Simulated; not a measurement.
Entries from a set of simulations; values are calculated unless marked as measured.

```xyz
12
Lattice="5.676 0.000 0.000 -2.838 4.916 0.000 0.000 0.000 7.120" Properties=species:S:1:pos:R:3 pbc="T T T" subject="LaSi2Ru3: which magnetic order is lowest" method="PBE; plane-wave spin-polarised DFT, collinear, default PAW files, self-consistent single point (and 1 further level or step)" program="unnamed code" settings_of_one_run="cutoff 420 eV, 10×10×6 k-mesh, Fermi-Dirac occupations, smearing width 0.1 eV, search for lower states off, start orbitals atoms" cost="2 runs, 6.7 min in all on 4 threads of Arm Neoverse V2, shared host (the runs of this entry)" notes="The program’s warnings: seeded moment not kept. Functional: PBE. The cell is a database entry; whether it is the phase that this substance takes at low temperature was not checked, so the results belong to this structure alone. The program’s own search for lower states was off in the run that this rests on." lowest_state_found="non-magnetic" starts_that_kept_a_moment="0 of 2"
La    0.000    0.000    0.000
La    0.000    0.000    3.560
Si    0.000    3.277    0.000
Si    2.838    1.639    3.560
Si    2.838    1.639    0.000
Si    0.000    3.277    3.560
Ru   -0.085    4.866    1.780
Ru    1.419    2.359    5.340
Ru   -1.334    2.409    1.780
Ru    2.923    0.049    5.340
Ru    1.419    2.556    1.780
Ru    4.172    2.507    5.340
```

[Logs and program files are shortened in this print: banners, set-up blocks, solver, clock and traceback lines can be left out without a mark of their own.]

[Logs are printed without paths, hosts, clocks, repeated set-up lines and the standing remarks that a program may print on its own settings, such as how far it seeks lower states.]

[Hosts, paths, dates, database ids (printed as entryN), source tags and the programs' standing remarks are cut or masked in the printed files.]

[Where a cell is said to come from a database of computed structures, the database is the Materials Project.]
